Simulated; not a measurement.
# A hole started on a pair of Br atoms pulled together in LaBr3 (P6_3/m)

Aim: find out whether an added hole stays on a pair of Br atoms pulled together in LaBr3 (P6_3/m) by distorting the lattice there, how its energy compares with the band edge, and how the answer depends on the level of theory. The model is a cell of 128 host atoms.

Program: an electronic-structure code. Level of theory: plane-wave PAW DFT, PBE0 form with 0.216 exact exchange; relaxation of all atoms of a supercell at fixed charge in a uniform background. Results are calculated unless marked as measured.

Most raw output is cut from this account.

In doubt: the hybrid run may have settled on a false gap or state (step 2), so the values of those runs are not to be relied on; a hybrid run on one k-point (steps 2, 4), which bears on gaps, levels and energies.

## Step 1: The structure

The cell holds 128 atoms: 32 La and 96 Br. Its edges and angles: a = 15.882 Å, b = 15.882 Å, c = 17.757 Å, α = 90.0°, β = 90.0°, γ = 120.0°. It derives from LaBr3 (space group P6_3/m). Nearest the centre at fractional (0.750, 0.750, 0.500): Br107 at 1.41 Å, Br117 at 1.41 Å, La105 at 2.55 Å, La114 at 2.55 Å, Br116 at 3.14 Å, Br110 at 3.14 Å, Br115 at 3.60 Å, Br109 at 3.60 Å. The cell carries charge +1.

Screening for the image-charge correction: ε∞ = (4.49, 4.49, 4.95), ε0 = (8.78, 8.78, 11.40), computed on the host (DFPT, PBEsol).

The cell's shortest repeat is 15.9 Å.

The centre named in tables marks the trial (a pair of Br atoms pulled together), and distances without another origin count from it. The distances above are those of the displaced start.

## Step 2: Relaxation with the hole, PBE0 (α = 0.216)

Semilocal functionals spread an added carrier through self-interaction, so the relaxation is made with exact exchange mixed in. Its share α is set to 1/ε∞ of the host. A carrier doesn't trap itself from the perfect lattice, where equivalent sites compete, so the atoms around the trial site start displaced and the spin starts there. The total moment is locked to that of one carrier.

qp1_M1_trap.hrelax/input.yaml

```yaml
crystal:
  lattice:
    - [15.88199238, 6.0e-08, 0.0]
    - [-7.94099624, 13.75420883, 0.0]
    - [0.0, 0.0, 17.7569234]
  atoms:
    - { symbol: La, position: [0.333333, 0.166667, 0.1875] }
    - { symbol: La, position: [0.166667, 0.333333, 0.0625] }
[... 8 atom lines left out ...]
    - { symbol: Br, position: [0.306913, 0.350004, 0.4375] }
[... 2 atom lines left out ...]
    - { symbol: Br, position: [0.043091, 0.193087, 0.4375] }
[... 5 atom lines left out ...]
    - { symbol: Br, position: [0.456909, 0.306913, 0.5625] }
    - { symbol: Br, position: [0.193087, 0.149996, 0.5625] }
[... 19 atom lines left out ...]
    - { symbol: La, position: [0.333333, 0.666667, 0.4375] }
[... 2 atom lines left out ...]
    - { symbol: Br, position: [0.456909, 0.806913, 0.3125] }
[... 1 atom line left out ...]
    - { symbol: Br, position: [0.043091, 0.693087, 0.4375] }
    - { symbol: Br, position: [0.149996, 0.956909, 0.4375] }
    - { symbol: Br, position: [0.350004, 0.543091, 0.3125] }
[... 1 atom line left out ...]
    - { symbol: La, position: [0.166667, 0.833333, 0.5625] }
[... 1 atom line left out ...]
    - { symbol: Br, position: [0.456909, 0.806913, 0.5625] }
[... 1 atom line left out ...]
    - { symbol: Br, position: [0.043091, 0.693087, 0.6875] }
    - { symbol: Br, position: [0.149996, 0.956909, 0.6875] }
    - { symbol: Br, position: [0.350004, 0.543091, 0.5625] }
[... 14 atom lines left out ...]
    - { symbol: Br, position: [0.649996, 0.456909, 0.1875] }
[... 1 atom line left out ...]
    - { symbol: La, position: [0.833333, 0.166667, 0.4375] }
[... 5 atom lines left out ...]
    - { symbol: Br, position: [0.649996, 0.456909, 0.4375] }
    - { symbol: Br, position: [0.850004, 0.043091, 0.3125] }
    - { symbol: La, position: [0.833333, 0.166667, 0.6875] }
    - { symbol: La, position: [0.666667, 0.333333, 0.5625] }
[... 4 atom lines left out ...]
    - { symbol: Br, position: [0.649996, 0.456909, 0.6875] }
    - { symbol: Br, position: [0.850004, 0.043091, 0.5625] }
[... 7 atom lines left out ...]
    - { symbol: Br, position: [0.850004, 0.043091, 0.8125] }
    - { symbol: La, position: [0.833333, 0.666667, 0.1875] }
[... 1 atom line left out ...]
    - { symbol: Br, position: [0.806913, 0.850004, 0.1875] }
[... 2 atom lines left out ...]
    - { symbol: Br, position: [0.543091, 0.693087, 0.1875] }
[... 2 atom lines left out ...]
    - { symbol: La, position: [0.833333, 0.666667, 0.4375] }
    - { symbol: La, position: [0.666667, 0.833333, 0.3125] }
    - { symbol: Br, position: [0.795485, 0.829792, 0.450171], spin: 0.5 }
    - { symbol: Br, position: [0.956909, 0.806913, 0.3125] }
    - { symbol: Br, position: [0.693087, 0.649996, 0.3125] }
    - { symbol: Br, position: [0.543091, 0.693087, 0.4375] }
    - { symbol: Br, position: [0.649996, 0.956909, 0.4375] }
    - { symbol: Br, position: [0.850004, 0.543091, 0.3125] }
    - { symbol: La, position: [0.833333, 0.666667, 0.6875] }
    - { symbol: La, position: [0.666667, 0.833333, 0.5625] }
    - { symbol: Br, position: [0.806913, 0.850004, 0.6875] }
    - { symbol: Br, position: [0.956909, 0.806913, 0.5625] }
    - { symbol: Br, position: [0.704515, 0.670208, 0.549829], spin: 0.5 }
    - { symbol: Br, position: [0.543091, 0.693087, 0.6875] }
    - { symbol: Br, position: [0.649996, 0.956909, 0.6875] }
    - { symbol: Br, position: [0.850004, 0.543091, 0.5625] }
[... 1 atom line left out ...]
    - { symbol: La, position: [0.666667, 0.833333, 0.8125] }
[... 1 atom line left out ...]
    - { symbol: Br, position: [0.956909, 0.806913, 0.8125] }
    - { symbol: Br, position: [0.693087, 0.649996, 0.8125] }
[... 2 atom lines left out ...]
    - { symbol: Br, position: [0.850004, 0.543091, 0.8125] }
  host:
    repeats: [2, 2, 4]
    atoms:
      - { symbol: La, position: [0.666667, 0.333333, 0.75] }
      - { symbol: La, position: [0.333333, 0.666667, 0.25] }
      # ... 6 more atoms of the perfect host
total_charge: 1
basis:
  ecutwfc: 420
  xc_grid: 2
hamiltonian:
  xc: { preset: pbe0, exx: 0.216 }
kpoints:
  mp_grid: { grid: [1, 1, 1] }
magnetization:
  spin_polarized: true
  initial_magnetization: 1
  spin_locking: { lock_magnetization: hard }
scf:
  occupations: { method: fixed }
  max_iter: 80
output:
  forces: true
  charged_corrections:
    epsilon: [4.49, 4.49, 4.95]
    static_epsilon: [8.78, 8.78, 11.4]
    defect_position: [0.75, 0.75, 0.5]
relax:
  f_tol: 0.03
  max_steps: 45
  random_displacement: { amplitude: 0.02, seed: 3010 }
checkpoint:
  write: "../qp1_M1_trap.hrelax.run"
  compress: false
  write_wavefunctions: true
  write_every: 100000
```

Run with:

```sh
dft run input.yaml --threads 32 --pin off --max-ram 131891MiB --backend cuda --events-out ev --progress --plain --runs-dir out
```

Elapsed: 3 min, on 1 × NVIDIA GB200 with 32 threads of Arm Neoverse V2, shared host; peak memory 5.9 GiB.

The steps of the relaxation:

```csv
step,energy less that of the first step (eV),largest force component (eV/Å)
1,0.0000,1.5299
2,-0.8169,0.3519
3,-0.7625,0.3594
4,-0.9346,0.0624
5,-0.9412,0.0389
6,-0.9429,0.0222
```

Relaxation step 3 was tried and not accepted.

The atoms that moved most (Å, from the sites as typed, ahead of the random displacement):

```csv
atom,dx,dy,dz,length
La114,-0.236,0.117,0.083,0.276
La105,0.236,-0.117,-0.082,0.276
Br80,0.076,-0.136,0.130,0.203
Br87,-0.076,0.134,-0.128,0.200
Br119,-0.113,0.045,0.087,0.149
Br112,0.113,-0.044,-0.087,0.149
Br107,-0.014,0.146,0.015,0.147
Br117,0.015,-0.146,-0.014,0.147
```

The moves above count from the input, in which the atoms at the trial site were already displaced.

Neighbours of the ideal centre at the end:

```csv
atom,distance (Å)
Br117,1.519
Br107,1.519
La114,2.819
La105,2.820
Br110,3.165
Br116,3.167
Br109,3.537
Br115,3.538
```

Largest moments: 0.37 μB on Br107, 0.37 μB on Br117 and 0.04 μB on Br80. The sizes of the moments in the atoms' spheres add to about 0.9 μB, shared by 3.0 atoms in effect, 81 % of it within 3.2 Å of the largest: the carrier is localised at or next to the trial site.

## Step 3: The states that it is compared with

Its energy has a meaning only beside the cell without the carrier and the carrier left in the undistorted cell, under the same functional.

Times on 1 × NVIDIA GB200 with 32 threads of Arm Neoverse V2, shared host:

```csv
charge,start,kind,largest moment on one atom (μB),time
0,ideal sites,relaxation,-,49 s
+1,the relaxed neutral cell,"single point, state in doubt",0.01,83 s
```

Distances from Br107, which holds the largest moment, without and with the hole:

```csv
atom,without (Å),with (Å),change (Å)
Br117,3.57,3.04,-0.53
La114,3.07,3.09,0.02
La106,3.07,3.25,0.18
La105,3.15,3.32,0.17
Br116,3.55,3.44,-0.11
Br88,3.55,3.52,-0.03
Br109,3.57,3.54,-0.03
Br80,3.55,3.61,0.06
Br108,3.55,3.69,0.14
Br110,3.67,3.58,-0.09
```

The hole binds Br107 and Br117 into a pair, 3.57 Å apart without it and 3.04 Å with it.

## Step 4: States in the gap, PBE0 (α = 0.216)

A single point on the relaxed atoms asks for the levels and how far each is spread.

qp1_M1_trap.hyb/input.yaml

```yaml
crystal:
  checkpoint: "../qp1_M1_trap.hrelax.run"
  host: checkpoint
total_charge: 1
basis:
  ecutwfc: 420
  xc_grid: 2
hamiltonian:
  xc: { preset: pbe0, exx: 0.216 }
kpoints:
  mp_grid: { grid: [1, 1, 1] }
magnetization:
  spin_polarized: true
  initial_magnetization: 1
  spin_locking: { lock_magnetization: hard }
scf:
  occupations: { method: fermi_dirac, width: 0.01 }
  max_iter: 80
output:
  forces: true
  charged_corrections:
    epsilon: [4.49, 4.49, 4.95]
    static_epsilon: [8.78, 8.78, 11.4]
    defect_position: [0.75, 0.75, 0.5]
  eigenvalues: true
  eigenstates: { localisation: true }
  efg: {}
checkpoint:
  read: "../qp1_M1_trap.hrelax.run"
  write: "../qp1_M1_trap.hyb.run"
  compress: false
  write_wavefunctions: true
  write_every: 100000
```

It took 64 s on 1 × NVIDIA GB200 with 32 threads; peak memory 5.6 GiB.

States next to the filling edge at the first k-point, on the run's own zero (eigenstates.tsv). The participation number counts the atoms that a state is spread over, of 128; bands count from 0.

```csv
spin,band,energy (eV),occupation,participation,largest share on,share
down,505,3.815,1.00,82.3,Br101,0.03
down,506,3.839,1.00,82.3,Br69,0.03
down,507,3.853,1.00,71.4,Br126,0.03
down,508,3.855,1.00,82.0,Br8,0.02
down,509,3.915,1.00,83.1,Br11,0.02
down,510,3.924,1.00,76.8,Br31,0.02
down,511,4.973,0.00,3.3,Br107,0.39
down,512,8.944,0.00,61.7,La114,0.06
down,513,9.157,0.00,31.3,La105,0.10
down,514,9.246,0.00,64.9,La114,0.03
down,515,9.248,0.00,65.0,La105,0.03
up,506,3.824,1.00,100.2,Br101,0.01
up,507,3.843,1.00,62.3,Br69,0.04
up,508,3.851,1.00,81.5,Br8,0.02
up,509,3.853,1.00,78.6,Br100,0.02
up,510,3.917,1.00,90.7,Br11,0.02
up,511,3.922,1.00,72.8,Br31,0.02
up,512,8.939,0.00,58.1,La114,0.06
up,513,9.151,0.00,31.0,La105,0.11
up,514,9.245,0.00,64.4,La114,0.03
up,515,9.246,0.00,64.7,La105,0.03
up,516,9.266,0.00,52.2,La113,0.05
```

Under PBE0 form with 0.216 exact exchange at the zone centre alone, the highest filled state is spin down, spread over 77 of 128 atoms, and the lowest empty one, 1.05 eV above it, is spin down, spread over 3 of 128 atoms.

The largest moments in the atoms' spheres: Br107 0.37, Br117 0.37, Br80 0.04, Br87 0.04, Br116 0.01, Br110 0.01 μB.

Contact couplings A = (2/3) μ0 ge μB gN μN ρs / (2S h), for each element's most abundant magnetic isotope:

```csv
atom,isotope,distance from the centre (Å),contact spin density (e/Å³),A (MHz)
Br80,79Br,5.08,0.175,29.2
Br87,79Br,5.09,0.174,29.0
Br117,79Br,1.52,0.143,23.8
Br107,79Br,1.52,0.142,23.6
La105,139La,2.82,-0.102,-9.6
La114,139La,2.82,-0.102,-9.6
Br116,79Br,3.17,-0.0276,-4.6
Br110,79Br,3.17,-0.0275,-4.6
Br79,79Br,4.24,0.0221,3.7
Br88,79Br,4.24,0.0221,3.7
```

Uncorrected and at zero smearing, the relaxed cell lies 0.10 eV below the carrier in the undistorted cell.

This is not yet the binding energy: the image correction is missing, and with exact exchange at one k-point the spread carrier of the reference is itself shifted by a finite-cell term.

## Step 5: Placing the level against the band edges

A charged cell interacts with its images and has another zero of potential than the host, so place-levels corrects and aligns it with a run of the defect-free crystal.

levels.hyb.yaml

```yaml
host:
  run: host.hyb.run
states: [qp1_M1_trap.hyb.run, q0_ideal.hyb.run, q0_M2_trap.hyb.run]
geometry_from:
  qp1_M1_trap.hyb.run: qp1_M1_trap.hrelax.run
  q0_ideal.hyb.run: q0_ideal.hrelax.run
  q0_M2_trap.hyb.run: q0_M2_trap.hrelax_smeared.run
  host.hyb.run: host.hrelax.run
chemical_potentials: {}
```

Run with:

```sh
dft place-levels levels.hyb.yaml -- --threads 32 --pin off --max-ram 131891MiB
```

Wall time 0.25 s (32 threads).

Counted from the neutral cell, this state lies 0.10 eV below a free hole at the valence top.

## Step 6: Koopmans check

With the atoms held, the hole is filled again. If the energy is linear in the filling of the trapped state, its one-particle level equals the difference of the two total energies; the miss tells whether the cure for self-interaction is too weak or too strong.

vertical.hyb.yaml, as its differences from levels.hyb.yaml of step 5:

```diff
@@ -8,2 +8,7 @@
   host.hyb.run: host.hrelax.run
+  qp1_M1_trap.hyb.at_q0.run: qp1_M1_trap.hrelax.run
 chemical_potentials: {}
+epsilon: [4.49, 4.49, 4.95]
+static_epsilon: [8.78, 8.78, 11.4]
+vertical:
+  - { from: qp1_M1_trap.hyb.run, to: qp1_M1_trap.hyb.at_q0.run, alignment: { sites: { defect_position: [0.75, 0.75, 0.5] } } }
```

Run with:

```sh
dft place-levels vertical.hyb.yaml -- --threads 32 --pin off --max-ram 131891MiB
```

It took 0.4 s on 32 threads.

For the trial state:

```csv
vertical level from total energies (eV),its correction (eV),one-particle level at charge +1 (eV),at charge 0 (eV)
1.04,0.02,0.81,1.28
```

All above the valence top and corrected for the images. The level at charge +1 misses the vertical level by 0.23 eV, less than the image corrections that enter it (-0.26 eV on the one-particle level, 0.02 eV on the vertical one), so the test is rough.

## Step 7: Relaxing again with PBEsol

As a control, the same structure relaxes without exact exchange or U. The start is the structure of PBE0 (α = 0.216).

qp1_M1_trap.semirelax/input.yaml, as its differences from qp1_M1_trap.hyb/input.yaml of step 4:

```diff
@@ -8,3 +8,3 @@
 hamiltonian:
-  xc: { preset: pbe0, exx: 0.216 }
+  xc: pbesol
 kpoints:
@@ -24,8 +24,9 @@
     defect_position: [0.75, 0.75, 0.5]
-  eigenvalues: true
-  eigenstates: { localisation: true }
-  efg: {}
+relax:
+  f_tol: 0.02
+  max_steps: 60
+  escape_saddle: false
 checkpoint:
   read: "../qp1_M1_trap.hrelax.run"
-  write: "../qp1_M1_trap.hyb.run"
+  write: "../qp1_M1_trap.semirelax.run"
   compress: false
```

Run with:

```sh
dft run input.yaml --threads 32 --pin off --max-ram 131891MiB --backend cuda --events-out ev --progress --plain --runs-dir out
```

Wall time 11 s (1 × NVIDIA GB200 with 32 threads); peak memory 4.5 GiB.

The relaxation took 4 steps and gained 0.43 eV, a gain that holds the host's own adjustment to the other functional too.

From the single point at the end of this step. The sizes of the moments in the atoms' spheres add to about 0.9 μB, shared by more than 30 atoms in effect: the carrier has spread out.

No level is given here: the program refused to align this charged cell with the host.

## Step 8: All levels of theory side by side

```csv
level of theory,atoms,gap (eV),atoms that share the moment,localised,energy against the free hole (eV),Koopmans miss (eV),time for the trial state
PBE0 (α = 0.216) †,relaxed,5.05,3.0,yes,-0.10,-0.23,4 min
PBEsol,relaxed,-,more than 30,no,-,-,19 s
```

† Here the hybrid relaxation or its single point carries a warning about the state that it reached (a narrow gap in its semilocal warm-up or between frontier levels), so a lower state with the carrier may exist.

## Step 9: Results

- carrier localised (PBEsol): no
- state found, lowest state in doubt (PBE0 (α = 0.216)): localised

What this shows: With PBE0 (α = 0.216) the hole is localised, shared by Br107 and Br117, and lies 0.10 eV below the free carrier: bound at this level, by a margin within the error of sampling and correction. The hybrid relaxation or its single point carries a warning about the state that it reached (a narrow gap in its semilocal warm-up or between frontier levels), so a lower state with the carrier may exist; the numbers describe the state found. The hole binds Br107 and Br117 into a pair, 3.57 Å apart without it and 3.04 Å with it (PBE0 (α = 0.216)). The answer hangs on the method: localised after relaxing with PBE0 (α = 0.216), spread with PBEsol. Semilocal functionals favour spread carriers, so their answer alone decides nothing. The Koopmans misses (0.23 eV with PBE0 (α = 0.216)) allow no firm verdict on self-interaction, since a miss is smaller than the correction that enters it. A relaxation step took 30 s with PBE0 (α = 0.216) and 2.7 s with PBEsol. The point with the carrier in the undistorted cell ran without the search for lower states. One trial site was relaxed, so another site or form can lie lower. Limits: spin–orbit coupling, which can matter with heavy atoms, is left out.

[Logs are printed without paths, hosts, clocks, repeated set-up lines and the standing remarks that a program may print on its own settings, such as how far it seeks lower states.]

[Hosts, paths, dates, database ids (printed as entryN), source tags and the programs' standing remarks are cut or masked in the printed files.]

[For some hosts the program warned that the k-mesh of the response run may be too coarse for force constants and the static dielectric constant; such warnings are not shown here.]
